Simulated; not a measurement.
## The vacancy V_O in SnO2 (P4_2/mnm) at charge −1

Aim: the structure, spin and electronic states of V_O in SnO2 (P4_2/mnm) with charge −1. The model is a cell of 72 host atoms with 1 O taken out.

Main program and level: unnamed code; plane-wave PAW DFT, r2SCAN; relaxation and single points of a defect supercell at fixed charge in a uniform background.

## 1. Starting point

The cell holds 71 atoms: 24 Sn and 47 O. Its edges and angles: a = 9.658 Å, b = 9.658 Å, c = 9.746 Å, α = 90.0°, β = 90.0°, γ = 90.0°. It derives from SnO2 (space group P4_2/mnm). Nearest the centre at fractional (0.403, 0.597, 0.500): Sn25 at 2.09 Å, Sn67 at 2.10 Å, Sn61 at 2.10 Å, O44 at 2.65 Å, O70 at 2.96 Å, O64 at 2.96 Å, O18 at 2.96 Å, O12 at 2.96 Å. The cell carries charge −1.

The host's dielectric constants go in as inputs: (4.60, 4.60, 4.91) for the electrons alone, (13.48, 13.48, 10.42) with the ions, from a response run on this crystal (DFPT, PBEsol) at that run's own cell.

The relaxed host is scaled by +1.5 % along all axes; the dielectric constants are those of the unstrained host.

The cell's shortest repeat is 9.7 Å.

Spin is on, and the cell's moment is fixed at 1 μB.

## 2. Relaxation, r2SCAN

Random displacements of about 0.05 Å break the site symmetry at the start, so that the relaxation can reach a distorted minimum if there is one. Forces are taken at one point at (¼, ¼, ¼). The cell holds 1 electron more than the neutral one, with a uniform background that keeps it neutral on the whole. The electron count is odd, so at least one spin is unpaired; this run locks the moment at 1 μB.

Contents of qm1_M1.relax/input.yaml:

```yaml
crystal:
  lattice:
    - [9.65823562, 0.0, 0.0]
    - [0.0, 9.65823562, 0.0]
    - [0.0, 0.0, 9.74607506]
  atoms:
    - { symbol: Sn, position: [0.25, 0.25, 0.16666667] }
    - { symbol: Sn, position: [0.0, 0.0, 0.0] }
    - { symbol: O, position: [0.09702862, 0.40297138, 0.16666667] }
    - { symbol: O, position: [0.40297138, 0.09702862, 0.16666667] }
    - { symbol: O, position: [0.15297138, 0.15297138, 0.0] }
    - { symbol: O, position: [0.34702862, 0.34702862, 0.0] }
    - { symbol: Sn, position: [0.25, 0.25, 0.5] }
    - { symbol: Sn, position: [0.0, 0.0, 0.33333333] }
    - { symbol: O, position: [0.09702862, 0.40297138, 0.5] }
    - { symbol: O, position: [0.40297138, 0.09702862, 0.5] }
    - { symbol: O, position: [0.15297138, 0.15297138, 0.33333333] }
    - { symbol: O, position: [0.34702862, 0.34702862, 0.33333333] }
    - { symbol: Sn, position: [0.25, 0.25, 0.83333333] }
    - { symbol: Sn, position: [0.0, 0.0, 0.66666667] }
    - { symbol: O, position: [0.09702862, 0.40297138, 0.83333333] }
    - { symbol: O, position: [0.40297138, 0.09702862, 0.83333333] }
    - { symbol: O, position: [0.15297138, 0.15297138, 0.66666667] }
    - { symbol: O, position: [0.34702862, 0.34702862, 0.66666667] }
    - { symbol: Sn, position: [0.25, 0.75, 0.16666667] }
    - { symbol: Sn, position: [0.0, 0.5, 0.0] }
    - { symbol: O, position: [0.09702862, 0.90297138, 0.16666667] }
    - { symbol: O, position: [0.40297138, 0.59702862, 0.16666667] }
    - { symbol: O, position: [0.15297138, 0.65297138, 0.0] }
    - { symbol: O, position: [0.34702862, 0.84702862, 0.0] }
    - { symbol: Sn, position: [0.25, 0.75, 0.5] }
    - { symbol: Sn, position: [0.0, 0.5, 0.33333333] }
    - { symbol: O, position: [0.09702862, 0.90297138, 0.5] }
    - { symbol: O, position: [0.15297138, 0.65297138, 0.33333333] }
    - { symbol: O, position: [0.34702862, 0.84702862, 0.33333333] }
    - { symbol: Sn, position: [0.25, 0.75, 0.83333333] }
    - { symbol: Sn, position: [0.0, 0.5, 0.66666667] }
    - { symbol: O, position: [0.09702862, 0.90297138, 0.83333333] }
    - { symbol: O, position: [0.40297138, 0.59702862, 0.83333333] }
    - { symbol: O, position: [0.15297138, 0.65297138, 0.66666667] }
    - { symbol: O, position: [0.34702862, 0.84702862, 0.66666667] }
    - { symbol: Sn, position: [0.75, 0.25, 0.16666667] }
    - { symbol: Sn, position: [0.5, 0.0, 0.0] }
    - { symbol: O, position: [0.59702862, 0.40297138, 0.16666667] }
    - { symbol: O, position: [0.90297138, 0.09702862, 0.16666667] }
    - { symbol: O, position: [0.65297138, 0.15297138, 0.0] }
    - { symbol: O, position: [0.84702862, 0.34702862, 0.0] }
    - { symbol: Sn, position: [0.75, 0.25, 0.5] }
    - { symbol: Sn, position: [0.5, 0.0, 0.33333333] }
    - { symbol: O, position: [0.59702862, 0.40297138, 0.5] }
    - { symbol: O, position: [0.90297138, 0.09702862, 0.5] }
    - { symbol: O, position: [0.65297138, 0.15297138, 0.33333333] }
    - { symbol: O, position: [0.84702862, 0.34702862, 0.33333333] }
    - { symbol: Sn, position: [0.75, 0.25, 0.83333333] }
    - { symbol: Sn, position: [0.5, 0.0, 0.66666667] }
    - { symbol: O, position: [0.59702862, 0.40297138, 0.83333333] }
    - { symbol: O, position: [0.90297138, 0.09702862, 0.83333333] }
    - { symbol: O, position: [0.65297138, 0.15297138, 0.66666667] }
    - { symbol: O, position: [0.84702862, 0.34702862, 0.66666667] }
    - { symbol: Sn, position: [0.75, 0.75, 0.16666667] }
    - { symbol: Sn, position: [0.5, 0.5, 0.0] }
    - { symbol: O, position: [0.59702862, 0.90297138, 0.16666667] }
    - { symbol: O, position: [0.90297138, 0.59702862, 0.16666667] }
    - { symbol: O, position: [0.65297138, 0.65297138, 0.0] }
    - { symbol: O, position: [0.84702862, 0.84702862, 0.0] }
    - { symbol: Sn, position: [0.75, 0.75, 0.5] }
    - { symbol: Sn, position: [0.5, 0.5, 0.33333333] }
    - { symbol: O, position: [0.59702862, 0.90297138, 0.5] }
    - { symbol: O, position: [0.90297138, 0.59702862, 0.5] }
    - { symbol: O, position: [0.65297138, 0.65297138, 0.33333333] }
    - { symbol: O, position: [0.84702862, 0.84702862, 0.33333333] }
    - { symbol: Sn, position: [0.75, 0.75, 0.83333333] }
    - { symbol: Sn, position: [0.5, 0.5, 0.66666667] }
    - { symbol: O, position: [0.59702862, 0.90297138, 0.83333333] }
    - { symbol: O, position: [0.90297138, 0.59702862, 0.83333333] }
    - { symbol: O, position: [0.65297138, 0.65297138, 0.66666667] }
    - { symbol: O, position: [0.84702862, 0.84702862, 0.66666667] }
  host:
    repeats: [2, 2, 3]
    atoms:
      - { symbol: Sn, position: [0.5, 0.5, 0.5] }
      - { symbol: Sn, position: [0.0, 0.0, 0.0] }
      - { symbol: O, position: [0.19405723, 0.80594277, 0.5] }
      - { symbol: O, position: [0.80594277, 0.19405723, 0.5] }
      - { symbol: O, position: [0.30594277, 0.30594277, 0.0] }
      - { symbol: O, position: [0.69405723, 0.69405723, 0.0] }
total_charge: -1
basis:
  ecutwfc: 500
  xc_grid: 2
hamiltonian:
  xc: r2scan
  pseudopotentials: { kind: paw, paw: { folder: soft_1 } }
kpoints:
  mp_grid: { grid: [1, 1, 1], shift: [0.25, 0.25, 0.25] }
magnetization:
  spin_polarized: true
  initial_magnetization: 1
  spin_locking: { lock_magnetization: hard }
scf:
  occupations: { method: fixed }
  max_iter: 80
output:
  forces: true
  charged_corrections:
    epsilon: [4.6, 4.6, 4.91]
    static_epsilon: [13.48, 13.48, 10.42]
    defect_position: [0.402971, 0.597029, 0.5]
relax:
  f_tol: 0.02
  max_steps: 80
  random_displacement: { amplitude: 0.05, seed: 2669 }
checkpoint:
  write: "../qm1_M1.relax.run"
  compress: false
  write_wavefunctions: true
  write_every: 100000
```

Launch:

```
> dft run input.yaml --threads 4 --pin off --max-ram 15073MiB --backend cpu --events-out ev --progress --plain --runs-dir out
```

Numbers of over 12 decimals in the logs are rounded to 6 here.

The log of the run:

```text
[... repeated set-up lines and file paths are left out, and long positions are rounded to six places ...]
Warning: This run holds its total moment fixed (magnetization.spin_locking.lock_magnetization: hard) and mixes its density by anderson or broyden (scf.mixing.algorithm, typed or taken by auto). [...]
Engine: dft, aarch64-unknown-linux-gnu
Pseudopotentials: kind: paw
Pseudopotential: Sn, paw, valence charge 14, recommended cutoff 500 eV (meta_gga), soft_1/Sn.paw
Pseudopotential: O, paw, valence charge 6, recommended cutoff 500 eV (meta_gga), soft_1/O.paw
Functional definition: r2SCAN
  parameter k0 = 0.174
  parameter k1 = 0.065
  parameter a1 = 4.9479
  exchange = r2scan_x(k0 = k0, k1 = k1, a1 = a1)
  correlation = r2scan_c
Crystal: 71 atoms, lattice volume = 909.129 Å³
Basis set: ecut = 500 eV, 23095 PW (Γ), exchange–correlation on 144×144×144 points (8 copies of the dense FFT grid, shifted against one another)
Bands: 381, of which v1, the nominal top of the filled ones, is band 310 counted from 1 (309 counted from 0)
Symmetry: 1 space group operations
k-points: 1
Non-local potential: Sn, projectors of the file, l = 0: 2, l = 1: 2, l = 2: 2, l = 3: 1
Non-local potential: O, projectors of the file, l = 0: 2, l = 1: 2, l = 2: 1
PAW form: soft (Blöchl's): semilocal exchange-correlation on the pseudo side does not see the compensation charge
PAW frozen core: Sn, regenerated for the run's functional (the file was generated under x = pbe(κ = 0.804, μ = 0.219515), c = pbe(β = 0.066725))
PAW frozen core: O, regenerated for the run's functional (the file was generated under x = pbe(κ = 0.804, μ = 0.219515), c = pbe(β = 0.066725))
PAW one-centre angular grid: Sn, 590 points (default); XC on 160 Gauss nodes
PAW one-centre angular grid: O, 302 points (default); XC on 160 Gauss nodes
Initial density: superposition of atomic densities (chi_scale 0.1, normalization cell, long waves kept (reshape's long-wave potential 0.26 eV rms))
Starting moments: Σ|m| = 1 μB on 71 of 71 sites
Initial wavefunctions: pseudopotential atomic-orbital guess
Functional: x = r2scan, c = r2scan; τ floored in thin density (d = 2e-4 eV/Å³)
SCF iter   1: F=—  HF=-171647.780717 eV  |F-HF|=—  |Δ(HF+E_count)|=         —  Δρ=3.74e-2 (↑3.64e-2 ↓3.74e-2)  dr2=3.97e1  dr2_τ=1.28e0  dr2_m=7.48e-3  M=1.000 μB ∫|m|=1.013 μB  β_m=1.20  ethr=3.10e-3  ⟨swp⟩=4.0  Hψ=2428  notcnv=0  defer=138
preconditioner: auto → Resta (q_TF=auto, 2.559 Å⁻¹)  ε∞=3.2  [insulator: Δε(μ)=0.307 eV  Ē_g=20.577 eV  n_scr=250 (ndim 8)  ℏωp=30.6 eV  f_vac=0.000  ε∞_Penn≈3.2]
spin=Collinear: Resta preconditioning applied to the charge; magnetization (m = ρ↑ − ρ↓) channel mixes plain (no charge-response kernel on spin).
SCF iter   2: F=—  HF=-171645.804434 eV  |F-HF|=—  |Δ(HF+E_count)|=    1.98e0  Δρ=2.47e-2 (↑2.47e-2 ↓2.47e-2)  dr2=1.55e1  dr2_τ=1.16e-1  dr2_m=2.22e-4  M=1.000 μB ∫|m|=1.073 μB  β_m=1.20  ethr=3.10e-3  ⟨swp⟩=3.0  Hψ=1213  notcnv=0  defer=137  κ⁻¹=1.0e0(r=1)
SCF iter   3: F=—  HF=-171646.557023 eV  |F-HF|=—  |Δ(HF+E_count)|=   7.53e-1  Δρ=1.27e-2 (↑1.26e-2 ↓1.27e-2)  dr2=2.92e0  dr2_τ=4.23e-2  dr2_m=1.83e-4  M=1.000 μB ∫|m|=1.104 μB  β_m=1.20  ethr=2.51e-3  ⟨swp⟩=3.0  Hψ=1256  notcnv=0  defer=138  κ⁻¹=9.4e-2(r=2)
SCF iter   4: F=—  HF=-171646.947353 eV  |F-HF|=—  |Δ(HF+E_count)|=   3.90e-1  Δρ=5.68e-3 (↑5.68e-3 ↓5.63e-3)  dr2=4.90e-1  dr2_τ=1.28e-2  dr2_m=8.98e-5  M=1.000 μB ∫|m|=1.100 μB  β_m=1.20  ethr=4.72e-4  ⟨swp⟩=3.0  Hψ=1255  notcnv=0  defer=139  κ⁻¹=1.5e-2(r=3)
SCF iter   5: F=—  HF=-171647.055674 eV  |F-HF|=—  |Δ(HF+E_count)|=   1.08e-1  Δρ=1.26e-3 (↑1.26e-3 ↓1.20e-3)  dr2=3.03e-2  dr2_τ=6.71e-4  dr2_m=4.34e-5  M=1.000 μB ∫|m|=1.093 μB  β_m=1.20  ethr=7.91e-5  ⟨swp⟩=3.0  Hψ=1117  notcnv=0  defer=139  κ⁻¹=3.2e-4(r=4)
SCF iter   6: F=—  HF=-171647.073197 eV  |F-HF|=—  |Δ(HF+E_count)|=   1.75e-2  Δρ=5.36e-4 (↑4.60e-4 ↓5.36e-4)  dr2=3.69e-3  dr2_τ=1.14e-4  dr2_m=1.02e-4  M=1.000 μB ∫|m|=1.094 μB  β_m=1.20  ethr=4.90e-6  ⟨swp⟩=2.5  Hψ=1182  notcnv=0  defer=139  κ⁻¹=1.1e-4(r=5)
SCF iter   7: F=—  HF=-171647.076837 eV  |F-HF|=—  |Δ(HF+E_count)|=   3.64e-3  Δρ=2.32e-4 (↑2.32e-4 ↓2.28e-4)  dr2=9.41e-4  dr2_τ=2.43e-5  dr2_m=6.54e-6  M=1.000 μB ∫|m|=1.093 μB  β_m=1.20  ethr=5.96e-7  ⟨swp⟩=2.0  Hψ=1183  notcnv=0  defer=139  κ⁻¹=3.2e-5(r=6)
SCF iter   8: F=—  HF=-171647.077041 eV  |F-HF|=—  |Δ(HF+E_count)|=   2.03e-4  Δρ=9.67e-5 (↑9.67e-5 ↓9.53e-5)  dr2=2.16e-4  dr2_τ=4.11e-6  dr2_m=1.31e-6  M=1.000 μB ∫|m|=1.093 μB  β_m=1.20  ethr=1.52e-7  ⟨swp⟩=2.0  Hψ=1136  notcnv=0  defer=139  κ⁻¹=7.4e-6(r=7)
SCF iter   9: F=—  HF=-171647.077110 eV  |F-HF|=—  |Δ(HF+E_count)|=   6.98e-5  Δρ=2.67e-5 (↑2.66e-5 ↓2.67e-5)  dr2=1.76e-5  dr2_τ=2.87e-7  dr2_m=1.34e-7  M=1.000 μB ∫|m|=1.093 μB  β_m=1.20  ethr=3.50e-8  ⟨swp⟩=2.0  Hψ=1251  notcnv=0  defer=139  κ⁻¹=1.3e-6(r=8)
SCF iter  10: F=-171647.077121 eV  HF=-171647.077122 eV  |F-HF|=8.18e-7  |Δ(HF+E_count)|=   1.16e-5  Δρ=1.58e-5 (↑1.58e-5 ↓1.56e-5)  dr2=3.55e-6  dr2_τ=1.28e-7  dr2_m=1.12e-8  M=1.000 μB ∫|m|=1.093 μB  ethr=1.62e-9  ⟨swp⟩=4.0  Hψ=2223  notcnv=0
SCF 1 converged in 10 iterations: F = -171647.077121 eV  dr2 = 3.55e-6
  greatest PAW one-centre occupation: 0.995 electrons in one spin orbital (limit 2), on the Sn atom at site 7 (counted from 0), in its partial waves of l = 2
relax step   1: F+E_penalty+E_count = -171647.07712112 eV  Δ(F+E_penalty+E_count) = +0.000e0 eV  max|allowed force component| = 1.657e0 eV/Å  Δτ_max = 0.0000 Å  (10 SCF iters, dr2 threshold 1.00e-5 eV, accepted)
[... the SCF cycles and remarks between the steps are left out from here to the last step ...]
relax step   2: F+E_penalty+E_count = -171648.13896754 eV  Δ(F+E_penalty+E_count) = -1.062e0 eV  max|allowed force component| = 7.656e-1 eV/Å  Δτ_max = 0.0798 Å  (7 SCF iters, dr2 threshold 1.00e-4 eV, accepted)
relax step   3: F+E_penalty+E_count = -171648.39318434 eV  Δ(F+E_penalty+E_count) = -2.542e-1 eV  max|allowed force component| = 1.338e-1 eV/Å  Δτ_max = 0.0532 Å  (7 SCF iters, dr2 threshold 3.66e-5 eV, accepted)
relax step   4: F+E_penalty+E_count = -171648.40484340 eV  Δ(F+E_penalty+E_count) = -1.166e-2 eV  max|allowed force component| = 9.843e-2 eV/Å  Δτ_max = 0.0452 Å  (9 SCF iters, dr2 threshold 1.12e-6 eV, accepted)
relax step   5: F+E_penalty+E_count = -171648.41017445 eV  Δ(F+E_penalty+E_count) = -5.331e-3 eV  max|allowed force component| = 3.613e-2 eV/Å  Δτ_max = 0.0412 Å  (9 SCF iters, dr2 threshold 6.06e-7 eV, accepted)
[...]
SCF iter   3: F=—  HF=-171648.410098 eV  |F-HF|=—  |Δ(HF+E_count)|=   9.38e-6  Δρ=1.23e-4 (↑1.23e-4 ↓1.23e-4)  dr2=2.32e-4  dr2_τ=5.39e-6  dr2_m=1.31e-8  M=1.000 μB ∫|m|=1.107 μB  β_m=1.20  ethr=9.69e-8  ⟨swp⟩=2.0  Hψ=635  notcnv=0  defer=130  κ⁻¹=1.6e-2(r=2)
SCF iter   4: F=—  HF=-171648.410149 eV  |F-HF|=—  |Δ(HF+E_count)|=   5.19e-5  Δρ=2.71e-5 (↑2.68e-5 ↓2.71e-5)  dr2=2.08e-5  dr2_τ=2.17e-7  dr2_m=8.86e-9  M=1.000 μB ∫|m|=1.107 μB  β_m=1.20  ethr=3.74e-8  ⟨swp⟩=2.0  Hψ=1115  notcnv=0  defer=130  κ⁻¹=4.9e-4(r=3)
SCF iter   5: F=—  HF=-171648.411224 eV  |F-HF|=—  |Δ(HF+E_count)|=   1.07e-3  Δρ=1.42e-5 (↑1.42e-5 ↓1.40e-5)  dr2=5.27e-6  dr2_τ=5.86e-8  dr2_m=7.79e-9  M=1.000 μB ∫|m|=1.107 μB  β_m=1.20  ethr=3.36e-9  ⟨swp⟩=3.0  Hψ=1223  notcnv=0  defer=130  κ⁻¹=2.1e-4(r=4)
SCF iter   6: F=—  HF=-171648.411225 eV  |F-HF|=—  |Δ(HF+E_count)|=   6.36e-7  Δρ=5.50e-6 (↑5.41e-6 ↓5.50e-6)  dr2=5.73e-7  dr2_τ=1.39e-8  dr2_m=5.83e-9  M=1.000 μB ∫|m|=1.107 μB  β_m=1.20  ethr=8.51e-10  ⟨swp⟩=2.0  Hψ=1083  notcnv=0  defer=130  κ⁻¹=7.1e-5(r=5)
SCF iter   7: F=—  HF=-171648.411225 eV  |F-HF|=—  |Δ(HF+E_count)|=   3.48e-7  Δρ=2.74e-6 (↑2.74e-6 ↓2.74e-6)  dr2=1.11e-7  dr2_τ=3.39e-9  dr2_m=8.51e-10  M=1.000 μB ∫|m|=1.107 μB  β_m=1.20  ethr=9.26e-11  ⟨swp⟩=2.5  Hψ=1248  notcnv=0  defer=130  κ⁻¹=8.4e-6(r=6)
SCF iter   8: F=-171648.411225 eV  HF=-171648.411225 eV  |F-HF|=6.49e-8  |Δ(HF+E_count)|=   1.14e-7  Δρ=1.81e-6 (↑1.81e-6 ↓1.81e-6)  dr2=4.58e-8  dr2_τ=1.38e-9  dr2_m=2.29e-10  M=1.000 μB ∫|m|=1.107 μB  ethr=1.62e-11  ⟨swp⟩=3.0  Hψ=2008  notcnv=0
SCF 7 converged in 8 iterations: F = -171648.411225 eV  dr2 = 4.58e-8
relax step   7: F+E_penalty+E_count = -171648.41122535 eV  Δ(F+E_penalty+E_count) = -1.051e-3 eV  max|allowed force component| = 7.361e-3 eV/Å  Δτ_max = 0.0069 Å  (8 SCF iters, accepted)
NSCF: frozen V_eff on 1 k-points
the band table was solved once a step of the walk had ended and its energy, with any forces and stress, was formed, with the checks that follow a solve (3293 applications of the Hamiltonian). They found nothing against the state; [...]
iter 1 solved again at ethr=7.40e-12 eV; its pass at ethr=3.10e-3 eV (dr2=4.58e-8 eV) is discarded
SCF iter   1: F=—  HF=-171648.411225 eV  |F-HF|=—  |Δ(HF+E_count)|=         —  Δρ=1.81e-6 (↑1.81e-6 ↓1.81e-6)  dr2=4.57e-8  dr2_τ=1.37e-9  dr2_m=2.30e-10  M=1.000 μB ∫|m|=1.107 μB  β_m=1.20  ethr=7.40e-12  ⟨swp⟩=1.0  Hψ=2120  notcnv=0
SCF iter   2: F=-171648.411225 eV  HF=-171648.411225 eV  |F-HF|=3.76e-8  |Δ(HF+E_count)|=   3.13e-8  Δρ=1.35e-6 (↑1.35e-6 ↓1.35e-6)  dr2=2.78e-8  dr2_τ=7.64e-10  dr2_m=8.58e-12  M=1.000 μB ∫|m|=1.107 μB  ethr=7.39e-12  ⟨swp⟩=2.0  Hψ=1389  notcnv=0
SCF 8 converged in 2 iterations: F = -171648.411225 eV  dr2 = 2.78e-8
NSCF: frozen V_eff on 1 k-points
the band table was solved once a step of the walk had ended and its energy, with any forces and stress, was formed, with the checks that follow a solve (2427 applications of the Hamiltonian). They found nothing against the state; [...]
SCF converged after 2 iterations
Stability not checked: this state was not tested for a lower state beside it, because the mixer in use, unlike msr1, does not test its closes by its own steps (another_mixer; see scf.mixing.algorithm and scf.lower_state_search)
Magnetization: 1.0000 μB (310.0000 up, 309.0000 down)
Absolute magnetization: 1.0959 μB (∫|ρ↑−ρ↓|, with the PAW one-centre terms)
Spin contamination: 0.0014 ħ² per cell (⟨S²⟩ above its minimum at these occupations)
Per-site moments (μB) at R_I (Å): [(0.010373, 0.862505), (0.00991862, 0.863394), (0.00514623, 0.862314), [... 68 left out ...]
Free energy (F): -171648.411225 eV
Harris-Foulkes:  -171648.411225 eV  (|F-HF|=3.76e-8)
Internal energy: -171648.411225 eV  (E = F + TS)
E sigma→0 (E₀):  -171648.411225 eV
Fermi energy:    10.861343 (↑ 10.861343, ↓ 9.463598) eV
--- Per-component energies (eV) ---
  E_band       = -2356.386244
  E_kinetic    = 12036.185461
  E_local      = -39510.265215  (includes V_loc(G=0)·N_el)
  E_nonlocal   = 5911.776815
  E_hartree    = 17927.678918
  E_xc         = -6079.640971
  E_vxc        = -6805.547121  (∫ρ·V_xc dr)
  E_paw        = -113333.760092  (= ΣΔE_a)
  E_vpaw       = -10273.136159  (= ΣTr[D̂ρ^β])
  E_aug_tail   = 0.014219  (compensation charges beyond the density's cutoff)
  E_vtau       = 429.227378  (kinetic-family band-sum trace: ∫τ·v_τ [+ j·A + Jᵃ·Aᵃ] dr)
  E_ewald      = -48616.546835
  E_core_change = 16.146476  (= ΣΔE_core)
  E_smearing   = -0.000000  (= −TS)
  E_closure    = 0.000000  (closes the sum)
  E_deformation_potential = -16.778426  (in the stress; not in F)
  Σ components = -171648.411225   (vs F -171648.411225, Δ=0.00e0)
--- Forces (eV/Å), atoms counted from 1 ---
  atom   1  Sn     0.00075013    -0.00004132     0.00270288
  atom   2  Sn     0.00099443     0.00083529     0.00001071
  [... 22 atoms left out ...]
  atom  25  Sn    -0.00081498     0.00184496    -0.00057658
  [... 2 atoms left out ...]
  atom  28  O      0.00126418     0.00355622     0.00135825
  atom  29  O      0.00190637    -0.00099717     0.00265429
  [... 4 atoms left out ...]
  atom  34  O      0.00234339     0.00034330    -0.00193973
  atom  35  O      0.00115374    -0.00210314     0.00082664
  [... 8 atoms left out ...]
  atom  44  O     -0.00095485    -0.00389573    -0.00066298
  [... 16 atoms left out ...]
  atom  61  Sn     0.00008502     0.00160052     0.00289271
  [... 2 atoms left out ...]
  atom  64  O     -0.00014067     0.00495547    -0.00307161
  [... 2 atoms left out ...]
  atom  67  Sn    -0.00203559    -0.00057855     0.00038368
  [... 2 atoms left out ...]
  atom  70  O     -0.00058349     0.00577535    -0.00054742
  [... 1 atom left out ...]
  max |Σ_I F_I| component: 1.89e-3 eV/Å
--- Charged-cell corrections in eV (Makov–Payne, q = -1.000 e, ε = [13.480, 13.480, 10.420]) ---
  F (periodic)     = -171648.411225  (uncorrected; the corrections below are reported, never added to it)
  E_corr1          = +0.169339  (monopole, q²α_M/2ε̄L, of the cell on which ε is isotropic)
  F Makov-Payne    = -171648.241886  (F + E_corr1; no measured alignment; for a localised charge, not one spread in a band: unchecked)
  no potential alignment in this run, which stands beside a crystal: run the host's input off dft write-host-input, and read the two finished runs by dft place-levels (neither reads a slab, a wire or a sheet, whose cell leaves a vacuum)
--- Band table (eV) ---
  k-point 0 ↑: bands = ["-13.3684", "-13.3556", "-13.3264", "-13.3072", [... 373 left out ...] "19.6206", "19.6409", "19.7160", "19.7592"]
  k-point 0 ↓: bands = ["-13.3593", "-13.3479", "-13.3177", "-13.2963", [... 373 left out ...] "19.6552", "19.6766", "19.7520", "19.7963"]
--- Relaxed structure (7 steps of the walk, 6 accepted, 0 SCFs on fresh bases) ---
  F+E_penalty+E_count = -171648.41122535 eV   max|allowed force component| = 7.361e-3 eV/Å
  atoms:
    - { symbol: Sn, position: [0.250409, 0.249245, 0.166612] }
    - { symbol: Sn, position: [0.000836, -0.000855, 8.442824095505471e-5] }
    [... 22 atoms left out ...]
    - { symbol: Sn, position: [0.243141, 0.756865, 0.500115] }
    [... 2 atoms left out ...]
    - { symbol: O, position: [0.156685, 0.650677, 0.335251] }
    - { symbol: O, position: [0.349376, 0.843264, 0.335647] }
    [... 4 atoms left out ...]
    - { symbol: O, position: [0.156693, 0.650641, 0.664551] }
    - { symbol: O, position: [0.349240, 0.843398, 0.664960] }
    [... 8 atoms left out ...]
    - { symbol: O, position: [0.601271, 0.398896, 0.500040] }
    [... 16 atoms left out ...]
    - { symbol: Sn, position: [0.498258, 0.501728, 0.337609] }
    [... 2 atoms left out ...]
    - { symbol: O, position: [0.655387, 0.654630, 0.334444] }
    [... 2 atoms left out ...]
    - { symbol: Sn, position: [0.498112, 0.501914, 0.662392] }
    [... 2 atoms left out ...]
    - { symbol: O, position: [0.654879, 0.655163, 0.665571] }
    [... 1 atom left out ...]
```

Run time: 7.2 min. Hardware: 4 threads of Arm Neoverse V2, shared host; peak memory 5 GiB.

[end of part 1 of 2]

[Logs are printed without paths, hosts, clocks, repeated set-up lines and the standing remarks that a program may print on its own settings, such as how far it seeks lower states.]

[Hosts, paths, dates, database ids (printed as entryN), source tags and the programs' standing remarks are cut or masked in the printed files.]

[A defect's name tells the site on which it was built; relaxed atoms can leave that site.]

[For some hosts the program warned that the k-mesh of the response run may be too coarse for force constants and the static dielectric constant; such warnings are not shown here.]
